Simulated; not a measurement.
**V_Zn (0) in a 72-atom cell of ZnO (P6_3mc)**

How does the lattice of ZnO (P6_3mc) respond to V_Zn at charge 0, and which states lie at the filling edge? The model is a cell of 72 host atoms with 1 Zn taken out.

Program: an electronic-structure code. Level of theory: plane-wave PAW DFT, r2SCAN; relaxation and single points of a defect supercell. Results are calculated unless marked as measured.

### 1. The starting structure

The cell holds 71 atoms: 35 Zn and 36 O. Cell: a = 9.705 Å, b = 9.705 Å, c = 10.424 Å, α = 90.0°, β = 90.0°, γ = 120.0°. It derives from ZnO (space group P6_3mc). Nearest the centre at fractional (0.444, 0.556, 0.500): O11 at 1.97 Å, O42 at 1.97 Å, O35 at 1.97 Å, O39 at 1.98 Å, Zn13 at 3.21 Å, Zn44 at 3.21 Å, Zn37 at 3.21 Å, Zn9 at 3.21 Å.

Coordinates:

```xyz
71
Lattice="9.7047 0.0000 0.0000 -4.8523 8.4045 0.0000 0.0000 0.0000 10.4244" Properties=species:S:1:pos:R:3 pbc="T T T"
Zn    1.6174    0.9338    2.6083
Zn    0.0000    1.8677    0.0022
O     1.6174    0.9338    4.5862
O     0.0000    1.8677    1.9801
Zn    1.6174    0.9338    7.8205
Zn    0.0000    1.8677    5.2144
O     1.6174    0.9338    9.7984
O     0.0000    1.8677    7.1923
Zn    0.0000    3.7353    2.6083
Zn   -1.6174    4.6692    0.0022
O     0.0000    3.7353    4.5862
O    -1.6174    4.6692    1.9801
Zn    0.0000    3.7353    7.8205
Zn   -1.6174    4.6692    5.2144
O     0.0000    3.7353    9.7984
O    -1.6174    4.6692    7.1923
Zn   -1.6174    6.5368    2.6083
Zn   -3.2349    7.4707    0.0022
O    -1.6174    6.5368    4.5862
O    -3.2349    7.4707    1.9801
Zn   -1.6174    6.5368    7.8205
Zn   -3.2349    7.4707    5.2144
O    -1.6174    6.5368    9.7984
O    -3.2349    7.4707    7.1923
Zn    4.8523    0.9338    2.6083
Zn    3.2349    1.8677    0.0022
O     4.8523    0.9338    4.5862
O     3.2349    1.8677    1.9801
Zn    4.8523    0.9338    7.8205
Zn    3.2349    1.8677    5.2144
O     4.8523    0.9338    9.7984
O     3.2349    1.8677    7.1923
Zn    3.2349    3.7353    2.6083
Zn    1.6174    4.6692    0.0022
O     3.2349    3.7353    4.5862
O     1.6174    4.6692    1.9801
Zn    3.2349    3.7353    7.8205
O     3.2349    3.7353    9.7984
O     1.6174    4.6692    7.1923
Zn    1.6174    6.5368    2.6083
Zn    0.0000    7.4707    0.0022
O     1.6174    6.5368    4.5862
O     0.0000    7.4707    1.9801
Zn    1.6174    6.5368    7.8205
Zn    0.0000    7.4707    5.2144
O     1.6174    6.5368    9.7984
O     0.0000    7.4707    7.1923
Zn    8.0872    0.9338    2.6083
Zn    6.4698    1.8677    0.0022
O     8.0872    0.9338    4.5862
O     6.4698    1.8677    1.9801
Zn    8.0872    0.9338    7.8205
Zn    6.4698    1.8677    5.2144
O     8.0872    0.9338    9.7984
O     6.4698    1.8677    7.1923
Zn    6.4698    3.7353    2.6083
Zn    4.8523    4.6692    0.0022
O     6.4698    3.7353    4.5862
O     4.8523    4.6692    1.9801
Zn    6.4698    3.7353    7.8205
Zn    4.8523    4.6692    5.2144
O     6.4698    3.7353    9.7984
O     4.8523    4.6692    7.1923
Zn    4.8523    6.5368    2.6083
Zn    3.2349    7.4707    0.0022
O     4.8523    6.5368    4.5862
O     3.2349    7.4707    1.9801
Zn    4.8523    6.5368    7.8205
Zn    3.2349    7.4707    5.2144
O     4.8523    6.5368    9.7984
O     3.2349    7.4707    7.1923
```

Known beforehand: the electronic dielectric constant, (5.30, 5.30, 5.34), and the static one, (10.07, 10.07, 10.93), from a response run on this crystal (DFPT, PBEsol) at that run's own cell.

The cell's shortest repeat is 9.7 Å.

### 2. Relaxing the atoms, r2SCAN

Random displacements of about 0.05 Å break the site symmetry at the start, so that the relaxation can reach a distorted minimum if there is one. Forces are taken at one point at (¼, ¼, ¼).

A first try with fixed occupations did not converge (60 cycles in all, 99 s). This run has a Fermi–Dirac width of 0.01 eV.

File q0.relax_smeared/input.yaml:

```yaml
crystal:
  lattice:
    - [3.23489549, 0.0, 0.0]
    - [-1.61744775, 2.80150168, 0.0]
    - [0.0, 0.0, 5.2122085]
  atoms:
    - { symbol: Zn, position: [0.66666667, 0.33333333, 0.50041752] }
    - { symbol: Zn, position: [0.33333333, 0.66666667, 0.00041752] }
    - { symbol: O, position: [0.66666667, 0.33333333, 0.87989248] }
    - { symbol: O, position: [0.33333333, 0.66666667, 0.37989248] }
  supercell: [3, 3, 2]
  defects: [{ vacancy: 37 }]
basis:
  ecutwfc: 500
  xc_grid: 2
hamiltonian:
  xc: r2scan
  pseudopotentials: { kind: paw, paw: { folder: soft_1 } }
kpoints:
  mp_grid: { grid: [1, 1, 1], shift: [0.25, 0.25, 0.25] }
scf:
  occupations: { method: fermi_dirac, width: 0.01 }
  max_iter: 60
output:
  forces: true
  charged_corrections: { epsilon: [5.3, 5.3, 5.34], static_epsilon: [10.07, 10.07, 10.93] }
relax:
  f_tol: 0.02
  max_steps: 80
  random_displacement: { amplitude: 0.05, seed: 974 }
checkpoint:
  write: "../q0.relax_smeared.run"
  compress: false
  write_wavefunctions: true
  write_every: 100000
```

Started as:

```console
dft run input.yaml --threads 4 --pin off --max-ram 15073MiB --backend cpu --events-out ev --progress --plain --runs-dir out
```

Numbers of over 12 decimals in the logs are rounded to 6 here.

Log:

```text
[... repeated set-up lines and file paths are left out, and long positions are rounded to six places ...]
Engine: dft, aarch64-unknown-linux-gnu
Pseudopotentials: kind: paw
Pseudopotential: Zn, paw, valence charge 12, recommended cutoff 500 eV (meta_gga), soft_1/Zn.paw
Pseudopotential: O, paw, valence charge 6, recommended cutoff 500 eV (meta_gga), soft_1/O.paw
Functional definition: r2SCAN
  parameter k0 = 0.174
  parameter k1 = 0.065
  parameter a1 = 4.9479
  exchange = r2scan_x(k0 = k0, k1 = k1, a1 = a1)
  correlation = r2scan_c
Crystal: 71 atoms, lattice volume = 850.248 Å³
Basis set: ecut = 500 eV, 21561 PW (Γ), exchange–correlation on 144×144×160 points (8 copies of the dense FFT grid, shifted against one another)
Bands: 389, of which v1, the nominal top of the filled ones, is band 318 counted from 1 (317 counted from 0)
Symmetry: 1 space group operations
k-points: 1
Non-local potential: Zn, projectors of the file, l = 0: 2, l = 1: 2, l = 2: 3, l = 3: 1
Non-local potential: O, projectors of the file, l = 0: 2, l = 1: 2, l = 2: 1
PAW form: soft (Blöchl's): semilocal exchange-correlation on the pseudo side does not see the compensation charge
PAW frozen core: Zn, regenerated for the run's functional (the file was generated under x = pbe(κ = 0.804, μ = 0.219515), c = pbe(β = 0.066725))
PAW frozen core: O, regenerated for the run's functional (the file was generated under x = pbe(κ = 0.804, μ = 0.219515), c = pbe(β = 0.066725))
PAW one-centre angular grid: Zn, 590 points (default); XC on 160 Gauss nodes
PAW one-centre angular grid: O, 302 points (default); XC on 160 Gauss nodes
Initial density: superposition of atomic densities (chi_scale 0.1, normalization cell, long waves kept (reshape's long-wave potential 0.39 eV rms))
Initial wavefunctions: pseudopotential atomic-orbital guess
Functional: x = r2scan, c = r2scan; τ floored in thin density (d = 2e-4 eV/Å³)
SCF iter   1: F=—  HF=-136902.910678 eV  |F-HF|=—  |Δ(HF+E_count)|=         —  Δρ=1.26e-1  dr2=7.51e1  dr2_τ=1.60e0  ethr=3.10e-3  ⟨swp⟩=6.0  Hψ=1671  notcnv=0  defer=3
preconditioner: auto → Resta (q_TF=auto, 2.599 Å⁻¹)  ε∞=5.7  [insulator: Δε(μ)=0.062 eV  Ē_g=14.765 eV  σ=0.010 eV  W_gap=0.91  n_scr=242 (ndim 8)  ℏωp=32.1 eV  f_vac=0.008  D(μ)=16.84/eV (n_scr^D=84)  ε∞_Penn≈5.7]
SCF iter   2: F=—  HF=-136886.441435 eV  |F-HF|=—  |Δ(HF+E_count)|=    1.65e1  Δρ=4.94e-2  dr2=2.39e1  dr2_τ=1.29e0  ethr=3.10e-3  ⟨swp⟩=3.0  Hψ=743  notcnv=0  defer=64
SCF iter   3: F=—  HF=-136886.596817 eV  |F-HF|=—  |Δ(HF+E_count)|=   1.55e-1  Δρ=4.31e-2  dr2=1.56e1  dr2_τ=1.50e0  ethr=3.10e-3  ⟨swp⟩=3.0  Hψ=774  notcnv=0  defer=64
SCF iter   4: F=—  HF=-136884.550898 eV  |F-HF|=—  |Δ(HF+E_count)|=    2.05e0  Δρ=2.44e-2  dr2=6.44e0  dr2_τ=2.03e-1  ethr=2.45e-3  ⟨swp⟩=2.0  Hψ=747  notcnv=0  defer=64
SCF iter   5: F=—  HF=-136885.455887 eV  |F-HF|=—  |Δ(HF+E_count)|=   9.05e-1  Δρ=3.50e-2  dr2=1.30e1  dr2_τ=7.40e-1  ethr=1.01e-3  ⟨swp⟩=3.0  Hψ=640  notcnv=0  defer=64
SCF iter   6: F=—  HF=-136885.035655 eV  |F-HF|=—  |Δ(HF+E_count)|=   4.20e-1  Δρ=2.61e-2  dr2=6.88e0  dr2_τ=3.73e-1  ethr=1.01e-3  ⟨swp⟩=2.0  Hψ=741  notcnv=0  defer=64
SCF iter   7: F=—  HF=-136884.597482 eV  |F-HF|=—  |Δ(HF+E_count)|=   4.38e-1  Δρ=1.50e-2  dr2=2.39e0  dr2_τ=7.22e-2  ethr=1.01e-3  ⟨swp⟩=2.0  Hψ=617  notcnv=0  defer=64
SCF iter   8: F=—  HF=-136884.737168 eV  |F-HF|=—  |Δ(HF+E_count)|=   1.40e-1  Δρ=1.58e-2  dr2=2.83e0  dr2_τ=1.13e-1  ethr=3.75e-4  ⟨swp⟩=2.0  Hψ=618  notcnv=0  defer=64
SCF iter   9: F=—  HF=-136884.636630 eV  |F-HF|=—  |Δ(HF+E_count)|=   1.01e-1  Δρ=1.09e-2  dr2=1.44e0  dr2_τ=3.08e-2  ethr=3.75e-4  ⟨swp⟩=2.0  Hψ=454  notcnv=0  defer=64
SCF iter  10: F=—  HF=-136884.604330 eV  |F-HF|=—  |Δ(HF+E_count)|=   3.23e-2  Δρ=1.89e-2  dr2=4.23e0  dr2_τ=1.41e-1  ethr=2.26e-4  ⟨swp⟩=2.0  Hψ=617  notcnv=0  defer=64  recentre
SCF iter  11: F=—  HF=-136884.541225 eV  |F-HF|=—  |Δ(HF+E_count)|=   6.31e-2  Δρ=6.88e-3  dr2=5.74e-1  dr2_τ=1.21e-2  ethr=2.26e-4  ⟨swp⟩=2.0  Hψ=343  notcnv=0  defer=64
SCF iter  12: F=—  HF=-136884.565917 eV  |F-HF|=—  |Δ(HF+E_count)|=   2.47e-2  Δρ=1.54e-2  dr2=2.72e0  dr2_τ=8.28e-2  ethr=9.03e-5  ⟨swp⟩=2.0  Hψ=452  notcnv=0  defer=64  recentre
SCF iter  13: F=—  HF=-136884.521292 eV  |F-HF|=—  |Δ(HF+E_count)|=   4.46e-2  Δρ=3.12e-3  dr2=1.12e-1  dr2_τ=1.74e-3  ethr=9.03e-5  ⟨swp⟩=2.0  Hψ=333  notcnv=0  defer=64
SCF iter  14: F=—  HF=-136884.519273 eV  |F-HF|=—  |Δ(HF+E_count)|=   2.02e-3  Δρ=2.75e-3  dr2=9.35e-2  dr2_τ=2.73e-3  ethr=1.76e-5  ⟨swp⟩=2.0  Hψ=330  notcnv=0  defer=64
SCF iter  15: F=—  HF=-136884.517991 eV  |F-HF|=—  |Δ(HF+E_count)|=   1.28e-3  Δρ=1.55e-3  dr2=2.79e-2  dr2_τ=7.73e-4  ethr=1.47e-5  ⟨swp⟩=1.0  Hψ=325  notcnv=0  defer=64
SCF iter  16: F=—  HF=-136884.517839 eV  |F-HF|=—  |Δ(HF+E_count)|=   1.51e-4  Δρ=1.24e-3  dr2=1.76e-2  dr2_τ=5.60e-4  ethr=4.38e-6  ⟨swp⟩=1.0  Hψ=325  notcnv=0  defer=64
SCF iter  17: F=—  HF=-136884.517491 eV  |F-HF|=—  |Δ(HF+E_count)|=   3.48e-4  Δρ=4.56e-4  dr2=2.46e-3  dr2_τ=7.09e-5  ethr=2.77e-6  ⟨swp⟩=1.0  Hψ=325  notcnv=0  defer=64
SCF iter  18: F=—  HF=-136884.518079 eV  |F-HF|=—  |Δ(HF+E_count)|=   5.88e-4  Δρ=2.62e-4  dr2=6.82e-4  dr2_τ=2.68e-5  ethr=3.87e-7  ⟨swp⟩=1.0  Hψ=325  notcnv=0  defer=64
SCF iter  19: F=—  HF=-136884.518073 eV  |F-HF|=—  |Δ(HF+E_count)|=   6.73e-6  Δρ=2.00e-4  dr2=4.17e-4  dr2_τ=1.08e-5  ethr=1.07e-7  ⟨swp⟩=1.0  Hψ=325  notcnv=0  defer=64
SCF iter  20: F=—  HF=-136884.518087 eV  |F-HF|=—  |Δ(HF+E_count)|=   1.41e-5  Δρ=2.81e-4  dr2=9.17e-4  dr2_τ=3.08e-5  ethr=6.56e-8  ⟨swp⟩=2.0  Hψ=610  notcnv=0  defer=64
SCF iter  21: F=-136884.518066 eV  HF=-136884.518067 eV  |F-HF|=1.55e-6  |Δ(HF+E_count)|=   1.95e-5  Δρ=2.42e-5  dr2=5.28e-6  dr2_τ=1.14e-6  ethr=1.57e-9  ⟨swp⟩=3.0  Hψ=1290  notcnv=0
SCF 1 converged in 21 iterations: F = -136884.518066 eV  dr2 = 5.28e-6
  greatest PAW one-centre occupation: 0.988 electrons in one spin orbital (limit 2), on the Zn atom at site 29 (counted from 0), in its partial waves of l = 2
relax step   1: F+E_penalty+E_count = -136884.51806553 eV  Δ(F+E_penalty+E_count) = +0.000e0 eV  max|allowed force component| = 1.320e0 eV/Å  Δτ_max = 0.0000 Å  (21 SCF iters, dr2 threshold 1.00e-5 eV, accepted)
[... the SCF cycles and remarks between the steps are left out from here to the last step ...]
relax step   2: F+E_penalty+E_count = -136885.44652732 eV  Δ(F+E_penalty+E_count) = -9.285e-1 eV  max|allowed force component| = 8.955e-1 eV/Å  Δτ_max = 0.1045 Å  (12 SCF iters, dr2 threshold 1.00e-4 eV, accepted)
relax step   3: F+E_penalty+E_count = -136886.10003129 eV  Δ(F+E_penalty+E_count) = -6.535e-1 eV  max|allowed force component| = 1.174e-1 eV/Å  Δτ_max = 0.1075 Å  (11 SCF iters, dr2 threshold 5.01e-5 eV, accepted)
relax step   4: F+E_penalty+E_count = -136886.10846809 eV  Δ(F+E_penalty+E_count) = -8.437e-3 eV  max|allowed force component| = 2.895e-2 eV/Å  Δτ_max = 0.0662 Å  (14 SCF iters, dr2 threshold 8.61e-7 eV, accepted)
relax step   5: F+E_penalty+E_count = -136886.10950613 eV  Δ(F+E_penalty+E_count) = -1.038e-3 eV  max|allowed force component| = 2.606e-2 eV/Å  Δτ_max = 0.0180 Å  (12 SCF iters, accepted)
SCF iter   1: F=—  HF=-136886.107262 eV  |F-HF|=—  |Δ(HF+E_count)|=         —  Δρ=6.70e-4  dr2=1.87e-3  dr2_τ=9.85e-3  ethr=3.97e-6  ⟨swp⟩=5.0  Hψ=1088  notcnv=0  defer=64
SCF iter   2: F=—  HF=-136886.109265 eV  |F-HF|=—  |Δ(HF+E_count)|=   2.00e-3  Δρ=2.15e-4  dr2=5.02e-4  dr2_τ=2.10e-5  ethr=2.94e-7  ⟨swp⟩=2.0  Hψ=773  notcnv=0  defer=64
SCF iter   3: F=—  HF=-136886.109112 eV  |F-HF|=—  |Δ(HF+E_count)|=   1.53e-4  Δρ=5.94e-5  dr2=3.57e-5  dr2_τ=1.38e-6  ethr=7.90e-8  ⟨swp⟩=2.0  Hψ=608  notcnv=0  defer=64
SCF iter   4: F=—  HF=-136886.109790 eV  |F-HF|=—  |Δ(HF+E_count)|=   6.77e-4  Δρ=4.39e-5  dr2=1.62e-5  dr2_τ=3.67e-7  ethr=5.61e-9  ⟨swp⟩=2.0  Hψ=601  notcnv=0  defer=64
SCF iter   5: F=—  HF=-136886.109787 eV  |F-HF|=—  |Δ(HF+E_count)|=   2.81e-6  Δρ=2.29e-5  dr2=6.32e-6  dr2_τ=8.82e-8  ethr=2.54e-9  ⟨swp⟩=2.0  Hψ=593  notcnv=0  defer=64
SCF iter   6: F=—  HF=-136886.109786 eV  |F-HF|=—  |Δ(HF+E_count)|=   4.95e-7  Δρ=1.68e-5  dr2=3.16e-6  dr2_τ=3.92e-8  ethr=9.94e-10  ⟨swp⟩=2.0  Hψ=607  notcnv=0  defer=64
SCF iter   7: F=—  HF=-136886.109786 eV  |F-HF|=—  |Δ(HF+E_count)|=   3.35e-7  Δρ=1.24e-5  dr2=1.57e-6  dr2_τ=2.27e-8  ethr=4.96e-10  ⟨swp⟩=2.0  Hψ=607  notcnv=0  defer=64
SCF iter   8: F=—  HF=-136886.109786 eV  |F-HF|=—  |Δ(HF+E_count)|=   1.43e-7  Δρ=8.32e-6  dr2=7.51e-7  dr2_τ=1.09e-8  ethr=2.47e-10  ⟨swp⟩=3.0  Hψ=607  notcnv=0  defer=64
SCF iter   9: F=—  HF=-136886.109786 eV  |F-HF|=—  |Δ(HF+E_count)|=   6.21e-8  Δρ=4.95e-6  dr2=2.81e-7  dr2_τ=3.76e-9  ethr=1.18e-10  ⟨swp⟩=3.0  Hψ=619  notcnv=0  defer=64
SCF iter  10: F=—  HF=-136886.109786 eV  |F-HF|=—  |Δ(HF+E_count)|=   1.78e-8  Δρ=2.99e-6  dr2=1.12e-7  dr2_τ=1.40e-9  ethr=4.41e-11  ⟨swp⟩=1.0  Hψ=325  notcnv=0  defer=64
SCF iter  11: F=-136886.109786 eV  HF=-136886.109786 eV  |F-HF|=2.79e-8  |Δ(HF+E_count)|=   7.22e-9  Δρ=1.76e-6  dr2=3.03e-8  dr2_τ=5.86e-10  ethr=1.57e-11  ⟨swp⟩=3.0  Hψ=997  notcnv=0
SCF 6 converged in 11 iterations: F = -136886.109786 eV  dr2 = 3.03e-8
relax step   6: F+E_penalty+E_count = -136886.10978568 eV  Δ(F+E_penalty+E_count) = -2.796e-4 eV  max|allowed force component| = 1.523e-2 eV/Å  Δτ_max = 0.0055 Å  (11 SCF iters, accepted)
NSCF: frozen V_eff on 1 k-points
the band table was solved once a step of the walk had ended and its energy, with any forces and stress, was formed, with the checks that follow a solve (1361 applications of the Hamiltonian). They found nothing against the state; [...]
iter 1 solved again at ethr=4.67e-12 eV; its pass at ethr=3.10e-3 eV (dr2=2.97e-8 eV) is discarded
SCF iter   1: F=—  HF=-136886.109786 eV  |F-HF|=—  |Δ(HF+E_count)|=         —  Δρ=1.76e-6  dr2=3.03e-8  dr2_τ=5.87e-10  ethr=4.67e-12  ⟨swp⟩=3.0  Hψ=1406  notcnv=0
SCF iter   2: F=-136886.109786 eV  HF=-136886.109786 eV  |F-HF|=2.03e-8  |Δ(HF+E_count)|=  2.62e-10  Δρ=1.49e-6  dr2=2.06e-8  dr2_τ=3.27e-10  ethr=4.67e-12  ⟨swp⟩=3.0  Hψ=994  notcnv=0
SCF 7 converged in 2 iterations: F = -136886.109786 eV  dr2 = 2.06e-8
NSCF: frozen V_eff on 1 k-points
the band table was solved once a step of the walk had ended and its energy, with any forces and stress, was formed, with the checks that follow a solve (1112 applications of the Hamiltonian). They found nothing against the state; [...]
SCF converged after 2 iterations
Free energy (F): -136886.109786 eV
Harris-Foulkes:  -136886.109786 eV  (|F-HF|=2.03e-8)
Internal energy: -136886.093867 eV  (E = F + TS)
E sigma→0 (E₀):  -136886.101826 eV
Entropy (-TS):   -0.015919 eV (-0.224 meV/atom)
Fermi energy:    6.425895 eV
--- Per-component energies (eV) ---
  E_band       = 612.529265
  E_kinetic    = 11182.268673
  E_local      = -79782.079971  (includes V_loc(G=0)·N_el)
  E_nonlocal   = 30965.480035
  E_hartree    = 30179.232313
  E_xc         = -4973.354172
  E_vxc        = -5433.904253  (∫ρ·V_xc dr)
  E_paw        = -73071.438965  (= ΣΔE_a)
  E_vpaw       = -16999.499453  (= ΣTr[D̂ρ^β])
  E_aug_tail   = 0.011691  (compensation charges beyond the density's cutoff)
  E_vtau       = 321.777643  (kinetic-family band-sum trace: ∫τ·v_τ [+ j·A + Jᵃ·Aᵃ] dr)
  E_ewald      = -51378.672001
  E_core_change = -7.541471  (= ΣΔE_core)
  E_smearing   = -0.015919  (= −TS)
  E_closure    = -0.000000  (closes the sum)
  Σ components = -136886.109786   (vs F -136886.109786, Δ=0.00e0)
--- Forces (eV/Å), atoms counted from 1 ---
  atom   1  Zn     0.00680702    -0.00683329    -0.00688643
  atom   2  Zn     0.01123672     0.00045162     0.00090416
  [... 6 atoms left out ...]
  atom   9  Zn    -0.00832222     0.00344361     0.00033286
  [... 1 atom left out ...]
  atom  11  O      0.00197225    -0.00568191     0.00207002
  [... 1 atom left out ...]
  atom  13  Zn    -0.00417902     0.00751875    -0.00303907
  [... 19 atoms left out ...]
  atom  33  Zn     0.00860632    -0.00394063    -0.00262853
  [... 1 atom left out ...]
  atom  35  O     -0.00088564     0.00092249     0.00257063
  [... 1 atom left out ...]
  atom  37  Zn    -0.00929962     0.00222141     0.00446036
  [... 1 atom left out ...]
  atom  39  O      0.00002123     0.00175810     0.00333285
  atom  40  Zn    -0.00044569     0.00147533    -0.00175329
  [... 1 atom left out ...]
  atom  42  O     -0.00028390     0.00000427     0.00211986
  [... 1 atom left out ...]
  atom  44  Zn    -0.01019433    -0.01170083     0.00369552
  [... 27 atoms left out ...]
  max |Σ_I F_I| component: 4.98e-3 eV/Å
--- Band table (eV) ---
  k-point 0: bands = ["-12.4393", "-12.3434", "-12.2853", "-12.2493", [... 381 left out ...] "17.2604", "17.3758", "17.4841", "17.5122"]
--- Relaxed structure (6 steps of the walk, 6 accepted, 0 SCFs on fresh bases) ---
  F+E_penalty+E_count = -136886.10978568 eV   max|allowed force component| = 1.523e-2 eV/Å
  atoms:
    - { symbol: Zn, position: [0.221866, 0.111479, 0.250619] }
    - { symbol: Zn, position: [0.110129, 0.222006, 0.000242] }
    [... 6 atoms left out ...]
    - { symbol: Zn, position: [0.225838, 0.446430, 0.252388] }
    [... 1 atom left out ...]
    - { symbol: O, position: [0.201103, 0.434079, 0.433581] }
    [... 1 atom left out ...]
    - { symbol: Zn, position: [0.224184, 0.444548, 0.746130] }
    [... 19 atoms left out ...]
    - { symbol: Zn, position: [0.553149, 0.445620, 0.252539] }
    [... 1 atom left out ...]
    - { symbol: O, position: [0.565787, 0.433068, 0.433920] }
    [... 1 atom left out ...]
    - { symbol: Zn, position: [0.554629, 0.444707, 0.746213] }
    [... 1 atom left out ...]
    - { symbol: O, position: [0.444544, 0.555068, 0.710017] }
    - { symbol: Zn, position: [0.552596, 0.773159, 0.252271] }
    [... 1 atom left out ...]
    - { symbol: O, position: [0.564946, 0.797998, 0.433525] }
    [... 1 atom left out ...]
    - { symbol: Zn, position: [0.555205, 0.775394, 0.746263] }
    [... 27 atoms left out ...]
```

Wall time 4 min (4 threads of Arm Neoverse V2, shared host); peak memory 2.8 GiB.

The steps of the relaxation:

```
step  energy less that of the first step (eV)  largest force component (eV/Å)
   1                                   0.0000                          1.3204
   2                                  -0.9285                          0.8955
   3                                  -1.5820                          0.1174
   4                                  -1.5904                          0.0290
   5                                  -1.5914                          0.0261
   6                                  -1.5917                          0.0152
```

The atoms that moved most (Å, from the sites as typed, ahead of the random displacement, the mean shift of all atoms taken out):

```
atom      dx      dy      dz  length
 O39   0.004   0.000   0.208   0.208
 O35   0.155  -0.091  -0.064   0.191
 O42  -0.006   0.174  -0.068   0.187
 O11  -0.154  -0.083  -0.068   0.187
Zn34  -0.004   0.002  -0.084   0.084
 O36   0.008  -0.005  -0.060   0.061
Zn13   0.020   0.005  -0.044   0.048
Zn44   0.009  -0.016  -0.042   0.046
```

The largest force component ends at 0.0152 eV/Å, within the tolerance of 0.02 eV/Å. The energy fell by 1.59 eV, counted from the randomly displaced start.

The atoms nearest to the centre after the run:

```
atom  distance (Å)
 O42         2.153
 O11         2.160
 O35         2.163
 O39         2.187
Zn44         3.161
Zn13         3.162
Zn40         3.166
Zn37         3.167
Zn33         3.169
 Zn9         3.170
Zn45         3.193
Zn69         3.194
Zn14         3.195
 Zn6         3.206
Zn61         3.208
Zn30         3.213
```

[end of part 1 of 2]

[Logs are printed without paths, hosts, clocks, repeated set-up lines and the standing remarks that a program may print on its own settings, such as how far it seeks lower states.]

[Hosts, paths, dates, database ids (printed as entryN), source tags and the programs' standing remarks are cut or masked in the printed files.]

[A defect's name tells the site on which it was built; relaxed atoms can leave that site.]

[For some hosts the program warned that the k-mesh of the response run may be too coarse for force constants and the static dielectric constant; such warnings are not shown here.]
